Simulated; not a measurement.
# B_i (void) (+2) in a 80-atom cell of Al2O3 (R-3c)

One charge state (+2) of a interstitial in Al2O3 (R-3c), run in a cell of 80 host atoms with 1 B put in.

Calculated with an electronic-structure code; plane-wave PAW DFT, PBEsol; relaxation and single points of a defect supercell at fixed charge in a uniform background.

## (1) The starting structure

The cell holds 81 atoms: 32 Al, 48 O and 1 B. Its edges and angles: a = 10.278 Å, b = 10.278 Å, c = 10.278 Å, α = 55.3°, β = 55.3°, γ = 55.3°. It derives from Al2O3 (space group R-3c). Nearest the centre at fractional (0.495, 0.496, 0.009): B81 at 0.00 Å, Al63 at 1.93 Å, Al12 at 1.93 Å, O47 at 1.93 Å, O10 at 1.93 Å, O59 at 1.98 Å, O28 at 1.98 Å, O75 at 2.04 Å. The cell carries charge +2.

Coordinates:

```xyz
81
Lattice="4.7733 2.7559 8.6752 -4.7733 2.7559 8.6752 0.0000 -5.5117 8.6752" Properties=species:S:1:pos:R:3 pbc="T T T"
Al    0.0000    0.0000    8.4317
Al    0.0000    0.0000   11.0876
Al    0.0000    0.0000    1.9253
Al    0.0000    0.0000    4.5811
O     0.9268   -1.3779    5.4220
O     1.6567    0.1137    7.5908
O    -1.6567   -0.1137    5.4220
O     0.7299    1.4916    5.4220
O    -0.7299   -1.4916    7.5908
O    -0.9268    1.3779    7.5908
Al    0.0000   -2.7559   12.7694
Al    0.0000   -2.7559   15.4252
Al    0.0000   -2.7559    6.2629
Al    0.0000   -2.7559    8.9188
O     0.9268   -4.1338    9.7597
O     1.6567   -2.6422   11.9285
O    -1.6567   -2.8696    9.7597
O     0.7299   -1.2642    9.7597
O    -0.7299   -4.2475   11.9285
O    -0.9268   -1.3779   11.9285
Al   -2.3867    1.3779   12.7694
Al   -2.3867    1.3779   15.4252
Al   -2.3867    1.3779    6.2629
Al   -2.3867    1.3779    8.9188
O    -1.4598    0.0000    9.7597
O    -0.7299    1.4916   11.9285
O    -4.0434    1.2642    9.7597
O    -1.6567    2.8696    9.7597
O    -3.1166   -0.1137   11.9285
O    -3.3135    2.7559   11.9285
Al   -2.3867   -1.3779   17.1070
Al   -2.3867   -1.3779   19.7628
Al   -2.3867   -1.3779   10.6005
Al   -2.3867   -1.3779   13.2564
O    -1.4598   -2.7559   14.0973
O    -0.7299   -1.2642   16.2661
O    -4.0434   -1.4916   14.0973
O    -1.6567    0.1137   14.0973
O    -3.1166   -2.8696   16.2661
O    -3.3135    0.0000   16.2661
Al    2.3867    1.3779   12.7694
Al    2.3867    1.3779   15.4252
Al    2.3867    1.3779    6.2629
Al    2.3867    1.3779    8.9188
O     3.3135    0.0000    9.7597
O     4.0434    1.4916   11.9285
O     0.7299    1.2642    9.7597
O     3.1166    2.8696    9.7597
O     1.6567   -0.1137   11.9285
O     1.4598    2.7559   11.9285
Al    2.3867   -1.3779   17.1070
Al    2.3867   -1.3779   19.7628
Al    2.3867   -1.3779   10.6005
Al    2.3867   -1.3779   13.2564
O     3.3135   -2.7559   14.0973
O     4.0434   -1.2642   16.2661
O     0.7299   -1.4916   14.0973
O     3.1166    0.1137   14.0973
O     1.6567   -2.8696   16.2661
O     1.4598    0.0000   16.2661
Al    0.0000    2.7559   17.1070
Al    0.0000    2.7559   19.7628
Al    0.0000    2.7559   10.6005
Al    0.0000    2.7559   13.2564
O     0.9268    1.3779   14.0973
O     1.6567    2.8696   16.2661
O    -1.6567    2.6422   14.0973
O     0.7299    4.2475   14.0973
O    -0.7299    1.2642   16.2661
O    -0.9268    4.1338   16.2661
Al    0.0000    0.0000   21.4446
Al    0.0000    0.0000   24.1004
Al    0.0000    0.0000   14.9382
Al    0.0000    0.0000   17.5940
O     0.9268   -1.3779   18.4349
O     1.6567    0.1137   20.6037
O    -1.6567   -0.1137   18.4349
O     0.7299    1.4916   18.4349
O    -0.7299   -1.4916   20.6037
O    -0.9268    1.3779   20.6037
B    -0.0052    2.6795    8.6753
```

The host's dielectric constants go in as inputs: (3.29, 3.29, 3.26) for the electrons alone, (9.66, 9.66, 11.75) with the ions, from a response run on this crystal (DFPT, PBEsol) at that run's own cell.

The cell's shortest repeat is 9.5 Å.

Spin is on, and the cell's moment is fixed at 1 μB.

## (2) Geometry, PBEsol

Each atom starts 0.05 Å or so off its site in a random direction. Forces are taken at one point at (¼, ¼, ¼). The cell holds 2 electrons fewer than the neutral one, with a uniform background that keeps it neutral on the whole. The electron count is odd, so at least one spin is unpaired; this run locks the moment at 1 μB.

qp2_M1.relax/input.yaml reads:

```yaml
crystal:
  lattice:
    - [2.38665266, 1.37793456, 4.33762254]
    - [-2.38665266, 1.37793456, 4.33762254]
    - [0.0, -2.75586912, 4.33762254]
  atoms:
    - { symbol: Al, position: [0.6479532, 0.6479532, 0.6479532] }
    - { symbol: Al, position: [0.8520468, 0.8520468, 0.8520468] }
    - { symbol: Al, position: [0.1479532, 0.1479532, 0.1479532] }
    - { symbol: Al, position: [0.3520468, 0.3520468, 0.3520468] }
    - { symbol: O, position: [0.44416831, 0.05583169, 0.75] }
    - { symbol: O, position: [0.94416831, 0.25, 0.55583169] }
    - { symbol: O, position: [0.05583169, 0.75, 0.44416831] }
    - { symbol: O, position: [0.75, 0.44416831, 0.05583169] }
    - { symbol: O, position: [0.25, 0.55583169, 0.94416831] }
    - { symbol: O, position: [0.55583169, 0.94416831, 0.25] }
  supercell: [2, 2, 2]
  defects:
    - { interstitial: { symbol: B, position: [0.494839, 0.495925, 0.009237] } }
total_charge: 2
basis:
  ecutwfc: 420
  xc_grid: 2
hamiltonian:
  xc: pbesol
  pseudopotentials: { kind: paw, paw: { folder: soft_1 }, xc_functional: pbe }
kpoints:
  mp_grid: { grid: [1, 1, 1], shift: [0.25, 0.25, 0.25] }
magnetization:
  spin_polarized: true
  initial_magnetization: 1
  spin_locking: { lock_magnetization: hard }
scf:
  occupations: { method: fixed }
  max_iter: 60
output:
  forces: true
  charged_corrections: { epsilon: [3.29, 3.29, 3.26], static_epsilon: [9.66, 9.66, 11.75] }
relax:
  f_tol: 0.02
  max_steps: 80
  random_displacement: { amplitude: 0.05, seed: 5885 }
checkpoint:
  write: "../qp2_M1.relax.run"
  compress: false
  write_wavefunctions: true
  write_every: 100000
```

Run with:

```console
dft run input.yaml --threads 4 --pin off --max-ram 7536MiB --backend cpu --events-out ev --progress --plain --runs-dir out
```

Numbers of over 12 decimals in the logs are rounded to 6 here.

Output:

```text
[... repeated set-up lines and file paths are left out, and long positions are rounded to six places ...]
Engine: dft, aarch64-unknown-linux-gnu
Pseudopotentials: kind: paw
Pseudopotential: Al, paw, valence charge 3, recommended cutoff 420 eV (normal), soft_1/Al.paw
Pseudopotential: O, paw, valence charge 6, recommended cutoff 420 eV (normal), soft_1/O.paw
Pseudopotential: B, paw, valence charge 3, recommended cutoff 420 eV (normal), soft_1/B.paw
Functional definition: PBEsol
  exchange = pbesol_x
  correlation = pbesol_c
Crystal: 81 atoms, lattice volume = 684.717 Å³
Basis set: ecut = 420 eV, 13355 PW (Γ), exchange–correlation on 144×144×144 points (8 copies of the dense FFT grid, shifted against one another)
Bands: 274, of which v1, the nominal top of the filled ones, is band 193 counted from 1 (192 counted from 0)
Symmetry: 1 space group operations
k-points: 1
Non-local potential: Al, projectors of the file, l = 0: 2, l = 1: 2, l = 2: 1
Non-local potential: O, projectors of the file, l = 0: 2, l = 1: 2, l = 2: 1
Non-local potential: B, projectors of the file, l = 0: 2, l = 1: 2, l = 2: 1
PAW form: soft (Blöchl's): semilocal exchange-correlation on the pseudo side does not see the compensation charge
PAW frozen core: Al, regenerated for the run's functional, and the local potential with it (the file was generated under x = pbe(κ = 0.804, μ = 0.219515), c = pbe(β = 0.066725))
PAW frozen core: O, regenerated for the run's functional, and the local potential with it (the file was generated under x = pbe(κ = 0.804, μ = 0.219515), c = pbe(β = 0.066725))
PAW frozen core: B, regenerated for the run's functional, and the local potential with it (the file was generated under x = pbe(κ = 0.804, μ = 0.219515), c = pbe(β = 0.066725))
PAW one-centre angular grid: Al, 110 points (default); XC on 64 Gauss nodes
PAW one-centre angular grid: O, 110 points (default); XC on 64 Gauss nodes
PAW one-centre angular grid: B, 110 points (default); XC on 64 Gauss nodes
Initial density: superposition of atomic densities (chi_scale 0.1, normalization cell, long waves kept (reshape's long-wave potential 0.16 eV rms))
Starting moments: Σ|m| = 1 μB on 81 of 81 sites
Initial wavefunctions: pseudopotential atomic-orbital guess
Functional: x = pbesol(κ = 0.804, μ = 0.123457), c = pbesol(β = 0.046)
SCF iter   1: F=—  HF=-44024.100410 eV  |F-HF|=—  |Δ(HF+E_count)|=         —  Δρ=6.42e-2 (↑6.37e-2 ↓6.42e-2)  dr2=1.05e2  dr2_m=1.92e-1  M=1.000 μB ∫|m|=1.020 μB  β_m=0.30  ethr=3.10e-3  ⟨swp⟩=4.0  Hψ=1688  notcnv=0  defer=156
preconditioner: auto → Resta (q_TF=auto, 2.479 Å⁻¹)  ε∞=3.3  [insulator: Δε(μ)=1.457 eV  Ē_g=18.256 eV  n_scr=174 (ndim 8)  ℏωp=27.8 eV  f_vac=0.000  ε∞_Penn≈3.3]
spin=Collinear: Resta preconditioning applied to the charge; magnetization (m = ρ↑ − ρ↓) channel mixes plain (no charge-response kernel on spin).
SCF iter   2: F=—  HF=-44000.812331 eV  |F-HF|=—  |Δ(HF+E_count)|=    2.33e1  Δρ=3.05e-2 (↑3.02e-2 ↓3.05e-2)  dr2=2.54e1  dr2_m=9.35e-2  M=1.000 μB ∫|m|=1.021 μB  β_m=0.43  ethr=3.10e-3  ⟨swp⟩=2.0  Hψ=929  notcnv=0  defer=157
SCF iter   3: F=—  HF=-43993.889635 eV  |F-HF|=—  |Δ(HF+E_count)|=    6.92e0  Δρ=1.30e-2 (↑1.30e-2 ↓1.30e-2)  dr2=2.32e0  dr2_m=1.52e-2  M=1.000 μB ∫|m|=1.036 μB  β_m=0.69  ethr=3.10e-3  ⟨swp⟩=2.0  Hψ=842  notcnv=0  defer=158
SCF iter   4: F=—  HF=-43993.430857 eV  |F-HF|=—  |Δ(HF+E_count)|=   4.59e-1  Δρ=1.80e-3 (↑1.80e-3 ↓1.63e-3)  dr2=5.93e-2  dr2_m=4.49e-4  M=1.000 μB ∫|m|=1.060 μB  β_m=0.66  ethr=6.03e-4  ⟨swp⟩=2.5  Hψ=735  notcnv=0  defer=159
SCF iter   5: F=—  HF=-43993.426685 eV  |F-HF|=—  |Δ(HF+E_count)|=   4.17e-3  Δρ=6.21e-4 (↑6.21e-4 ↓6.21e-4)  dr2=7.37e-3  dr2_m=9.15e-5  M=1.000 μB ∫|m|=1.061 μB  β_m=0.67  ethr=1.54e-5  ⟨swp⟩=3.0  Hψ=787  notcnv=0  defer=159
SCF iter   6: F=—  HF=-43993.428728 eV  |F-HF|=—  |Δ(HF+E_count)|=   2.04e-3  Δρ=2.46e-4 (↑2.46e-4 ↓2.19e-4)  dr2=1.10e-3  dr2_m=1.60e-5  M=1.000 μB ∫|m|=1.061 μB  β_m=0.76  ethr=1.91e-6  ⟨swp⟩=2.0  Hψ=933  notcnv=0  defer=159
SCF iter   7: F=—  HF=-43993.429313 eV  |F-HF|=—  |Δ(HF+E_count)|=   5.85e-4  Δρ=2.23e-4 (↑2.23e-4 ↓1.47e-4)  dr2=7.76e-4  dr2_m=2.61e-5  M=1.000 μB ∫|m|=1.060 μB  β_m=0.64  ethr=2.87e-7  ⟨swp⟩=2.0  Hψ=783  notcnv=0  defer=159
SCF iter   8: F=—  HF=-43993.429256 eV  |F-HF|=—  |Δ(HF+E_count)|=   5.65e-5  Δρ=2.65e-5 (↑2.53e-5 ↓2.65e-5)  dr2=2.12e-5  dr2_m=4.91e-8  M=1.000 μB ∫|m|=1.060 μB  β_m=0.75  ethr=2.02e-7  ⟨swp⟩=2.0  Hψ=781  notcnv=0  defer=159
SCF iter   9: F=-43993.429266 eV  HF=-43993.429267 eV  |F-HF|=1.34e-6  |Δ(HF+E_count)|=   1.11e-5  Δρ=1.28e-5 (↑1.27e-5 ↓1.28e-5)  dr2=3.64e-6  dr2_m=1.15e-8  M=1.000 μB ∫|m|=1.060 μB  ethr=2.60e-9  ⟨swp⟩=3.0  Hψ=1326  notcnv=0
SCF 1 converged in 9 iterations: F = -43993.429266 eV  dr2 = 3.64e-6
  greatest PAW one-centre occupation: 0.867 electrons in one spin orbital (limit 2), on the O atom at site 46 (counted from 0), in its partial waves of l = 0
relax step   1: F+E_penalty+E_count = -43993.42926613 eV  Δ(F+E_penalty+E_count) = +0.000e0 eV  max|allowed force component| = 7.382e0 eV/Å  Δτ_max = 0.0000 Å  (9 SCF iters, dr2 threshold 1.00e-5 eV, accepted)
[... the SCF cycles and remarks between the steps are left out from here to the last step ...]
relax step   2: F+E_penalty+E_count = -43996.05840710 eV  Δ(F+E_penalty+E_count) = -2.629e0 eV  max|allowed force component| = 4.119e0 eV/Å  Δτ_max = 0.0952 Å  (6 SCF iters, dr2 threshold 1.00e-4 eV, accepted)
relax step   3: F+E_penalty+E_count = -43997.77124839 eV  Δ(F+E_penalty+E_count) = -1.713e0 eV  max|allowed force component| = 2.101e0 eV/Å  Δτ_max = 0.1294 Å  (6 SCF iters, dr2 threshold 1.00e-4 eV, accepted)
relax step   4: F+E_penalty+E_count = -43998.54227104 eV  Δ(F+E_penalty+E_count) = -7.710e-1 eV  max|allowed force component| = 2.138e0 eV/Å  Δτ_max = 0.1536 Å  (6 SCF iters, dr2 threshold 1.00e-4 eV, accepted)
relax step   5: F+E_penalty+E_count = -43999.26193829 eV  Δ(F+E_penalty+E_count) = -7.197e-1 eV  max|allowed force component| = 2.184e0 eV/Å  Δτ_max = 0.1957 Å  (5 SCF iters, dr2 threshold 1.00e-4 eV, accepted)
relax step   6: F+E_penalty+E_count = -43999.82853981 eV  Δ(F+E_penalty+E_count) = -5.666e-1 eV  max|allowed force component| = 9.233e-1 eV/Å  Δτ_max = 0.2000 Å  (5 SCF iters, dr2 threshold 1.00e-4 eV, accepted)
relax step   7: F+E_penalty+E_count = -43999.86920539 eV  Δ(F+E_penalty+E_count) = -4.067e-2 eV  max|allowed force component| = 4.537e-1 eV/Å  Δτ_max = 0.1321 Å  (5 SCF iters, dr2 threshold 1.00e-4 eV, accepted)
relax step   8: F+E_penalty+E_count = -43999.92169272 eV  Δ(F+E_penalty+E_count) = -5.249e-2 eV  max|allowed force component| = 2.464e-1 eV/Å  Δτ_max = 0.0886 Å  (5 SCF iters, dr2 threshold 3.68e-5 eV, accepted)
relax step   9: F+E_penalty+E_count = -43999.92784133 eV  Δ(F+E_penalty+E_count) = -6.149e-3 eV  max|allowed force component| = 9.249e-2 eV/Å  Δτ_max = 0.0129 Å  (5 SCF iters, dr2 threshold 1.47e-5 eV, accepted)
relax step  10: F+E_penalty+E_count = -43999.92837572 eV  Δ(F+E_penalty+E_count) = -5.344e-4 eV  max|allowed force component| = 9.784e-2 eV/Å  Δτ_max = 0.0079 Å  (5 SCF iters, dr2 threshold 1.21e-6 eV, accepted)
relax step  11: F+E_penalty+E_count = -43999.92891811 eV  Δ(F+E_penalty+E_count) = -5.424e-4 eV  max|allowed force component| = 1.096e-2 eV/Å  Δτ_max = 0.0036 Å  (5 SCF iters, dr2 threshold 1.35e-6 eV, accepted)
iter 1 solved again at ethr=9.38e-12 eV; its pass at ethr=3.10e-3 eV (dr2=3.61e-8 eV) is discarded
SCF iter   1: F=—  HF=-43999.928918 eV  |F-HF|=—  |Δ(HF+E_count)|=         —  Δρ=1.42e-6 (↑1.33e-6 ↓1.42e-6)  dr2=3.68e-8  dr2_m=3.42e-10  M=1.000 μB ∫|m|=1.048 μB  β_m=0.30  ethr=9.38e-12  ⟨swp⟩=1.0  Hψ=1246  notcnv=0  defer=155
SCF iter   2: F=-43999.928918 eV  HF=-43999.928918 eV  |F-HF|=3.46e-9  |Δ(HF+E_count)|=   6.54e-9  Δρ=6.60e-7 (↑6.07e-7 ↓6.60e-7)  dr2=8.79e-9  dr2_m=1.96e-10  M=1.000 μB ∫|m|=1.048 μB  ethr=9.38e-12  ⟨swp⟩=2.5  Hψ=942  notcnv=0
SCF 12 converged in 2 iterations: F = -43999.928918 eV  dr2 = 8.79e-9
relax step  12: F+E_penalty+E_count = -43999.92891813 eV  Δ(F+E_penalty+E_count) = -1.529e-8 eV  max|allowed force component| = 1.096e-2 eV/Å  Δτ_max = 0.0000 Å  (2 SCF iters, accepted)
NSCF: frozen V_eff on 1 k-points
the band table was solved once a step of the walk had ended and its energy, with any forces and stress, was formed, with the checks that follow a solve (2852 applications of the Hamiltonian). They found nothing against the state; [...]
SCF converged after 2 iterations
Magnetization: 1.0000 μB (193.0000 up, 192.0000 down)
Absolute magnetization: 1.0500 μB (∫|ρ↑−ρ↓|, with the PAW one-centre terms)
Spin contamination: 0.0017 ħ² per cell (⟨S²⟩ above its minimum at these occupations)
Per-site moments (μB) at R_I (Å): [(0.00132351, 0.735570), (-5.6863727241929174e-5, 0.753747), (-4.3671151374093e-6, 0.765330), [... 78 left out ...]
Free energy (F): -43999.928918 eV
Harris-Foulkes:  -43999.928918 eV  (|F-HF|=3.46e-9)
Internal energy: -43999.928918 eV  (E = F + TS)
E sigma→0 (E₀):  -43999.928918 eV
Fermi energy:    11.141011 (↑ 11.141011, ↓ 7.594603) eV
--- Per-component energies (eV) ---
  E_band       = 474.402058
  E_kinetic    = 9125.115397
  E_local      = -15759.828904  (includes V_loc(G=0)·N_el)
  E_nonlocal   = 2832.571507
  E_hartree    = 5967.728646
  E_xc         = -4696.470069
  E_vxc        = -5431.948358  (∫ρ·V_xc dr)
  E_paw        = -22252.711594  (= ΣΔE_a)
  E_vpaw       = -2226.999749  (= ΣTr[D̂ρ^β])
  E_aug_tail   = 0.037959  (compensation charges beyond the density's cutoff)
  E_ewald      = -19218.692841
  E_core_change = 2.320981  (= ΣΔE_core)
  E_smearing   = -0.000000  (= −TS)
  E_closure    = -0.000000  (closes the sum)
  E_deformation_potential = 37.513830  (in the stress; not in F)
  Σ components = -43999.928918   (vs F -43999.928918, Δ=0.00e0)
--- Forces (eV/Å), atoms counted from 1 ---
  atom   1  Al    -0.00091228     0.00345911     0.00817734
  atom   2  Al    -0.00248800     0.00065163     0.00230634
  [... 7 atoms left out ...]
  atom  10  O     -0.00238574    -0.00647917    -0.00414332
  [... 1 atom left out ...]
  atom  12  Al    -0.00625320     0.00135140     0.00778980
  [... 15 atoms left out ...]
  atom  28  O     -0.00420987     0.00218403    -0.00012248
  [... 7 atoms left out ...]
  atom  36  O      0.00016466     0.00367793    -0.00023117
  [... 10 atoms left out ...]
  atom  47  O      0.00016011     0.00711870    -0.00052990
  [... 11 atoms left out ...]
  atom  59  O     -0.00083476    -0.00607369    -0.00552002
  [... 3 atoms left out ...]
  atom  63  Al     0.00190926    -0.01095526    -0.00216308
  [... 11 atoms left out ...]
  atom  75  O      0.00141843     0.00165039    -0.00295202
  [... 5 atoms left out ...]
  atom  81  B      0.01043429     0.00263148    -0.00765862
  max |Σ_I F_I| component: 1.50e-5 eV/Å
--- Charged-cell corrections in eV (Makov–Payne, q = +2.000 e, ε = [9.660, 9.660, 11.750]) ---
  F (periodic)     = -43999.928918  (uncorrected; the corrections below are reported, never added to it)
  E_corr1          = +0.915199  (monopole, q²α_M/2ε̄L, of the cell on which ε is isotropic)
  F Makov-Payne    = -43999.013719  (F + E_corr1; no measured alignment; for a localised charge, not one spread in a band: unchecked)
  no potential alignment in this run, which stands beside a crystal: run the host's input off dft write-host-input, and read the two finished runs by dft place-levels (neither reads a slab, a wire or a sheet, whose cell leaves a vacuum)
--- Band table (eV) ---
  k-point 0 ↑: bands = ["-12.6476", "-11.3041", "-11.0784", "-10.9373", [... 266 left out ...] "20.6316", "20.6529", "20.7048", "20.7415"]
  k-point 0 ↓: bands = ["-12.5493", "-11.2843", "-11.0163", "-10.8925", [... 266 left out ...] "20.6528", "20.6675", "20.7216", "20.7574"]
--- Relaxed structure (12 steps of the walk, 12 accepted, 0 SCFs on fresh bases) ---
  F+E_penalty+E_count = -43999.92891813 eV   max|allowed force component| = 1.096e-2 eV/Å
  atoms:
    - { symbol: Al, position: [0.319305, 0.306201, 0.345380] }
    - { symbol: Al, position: [0.423103, 0.429898, 0.428807] }
    [... 7 atoms left out ...]
    - { symbol: O, position: [0.321049, 0.458907, 0.118962] }
    [... 1 atom left out ...]
    - { symbol: Al, position: [0.418373, 0.431946, 0.904639] }
    [... 15 atoms left out ...]
    - { symbol: O, position: [0.368961, 0.734283, 0.027445] }
    [... 7 atoms left out ...]
    - { symbol: O, position: [0.469990, 0.627041, 0.774075] }
    [... 10 atoms left out ...]
    - { symbol: O, position: [0.535912, 0.356095, 0.221375] }
    [... 11 atoms left out ...]
    - { symbol: O, position: [0.610489, 0.306503, 0.978029] }
    [... 3 atoms left out ...]
    - { symbol: Al, position: [0.579284, 0.593693, 0.056810] }
    [... 11 atoms left out ...]
    - { symbol: O, position: [0.733909, 0.536533, 0.862536] }
    [... 5 atoms left out ...]
    - { symbol: B, position: [0.499523, 0.426722, 0.070985] }
```

Run time: 3 min. Hardware: 4 threads of Arm Neoverse V1, shared host; peak memory 2.3 GiB; 12 min of CPU time.

Step by step:

```tsv
step	energy less that of the first step (eV)	largest force component (eV/Å)
1	0.0000	7.3816
2	-2.6291	4.1195
3	-4.3420	2.1007
4	-5.1130	2.1379
5	-5.8327	2.1843
6	-6.3993	0.9233
7	-6.4399	0.4537
8	-6.4924	0.2464
9	-6.4986	0.0925
10	-6.4991	0.0978
11	-6.4997	0.0110
12	-6.4997	0.0110
```

The atoms that moved most (Å, from the sites as typed, ahead of the random displacement, the mean shift of all atoms taken out):

```tsv
atom	dx	dy	dz	length
B81	0.354	-0.523	-0.021	0.631
O10	0.270	0.111	0.211	0.360
O59	-0.204	0.002	0.177	0.270
Al12	-0.063	0.109	-0.197	0.234
Al44	0.196	-0.065	0.013	0.207
Al1	0.064	-0.184	-0.006	0.195
Al63	-0.067	0.159	0.072	0.187
O47	0.130	-0.031	-0.097	0.165
```

The largest force component ends at 0.0110 eV/Å, within the tolerance of 0.02 eV/Å. The energy fell by 6.50 eV, counted from the randomly displaced start.

Neighbours of B81 at the end:

```tsv
atom	distance (Å)
O47	1.459
O10	1.478
O59	1.497
Al63	2.195
Al12	2.256
Al1	2.370
Al44	2.404
O75	2.478
O28	2.499
```

Among the atoms that came to bonding distance: O10–B81 1.48 Å (from 1.93); O47–B81 1.46 Å (from 1.93); O59–B81 1.50 Å (from 1.98).

(Part 1 of 2 ends here.)

[Logs are printed without paths, hosts, clocks, repeated set-up lines and the standing remarks that a program may print on its own settings, such as how far it seeks lower states.]

[Hosts, paths, dates, database ids (printed as entryN), source tags and the programs' standing remarks are cut or masked in the printed files.]

[A defect's name tells the site on which it was built; relaxed atoms can leave that site.]

[For some hosts the program warned that the k-mesh of the response run may be too coarse for force constants and the static dielectric constant; such warnings are not shown here.]
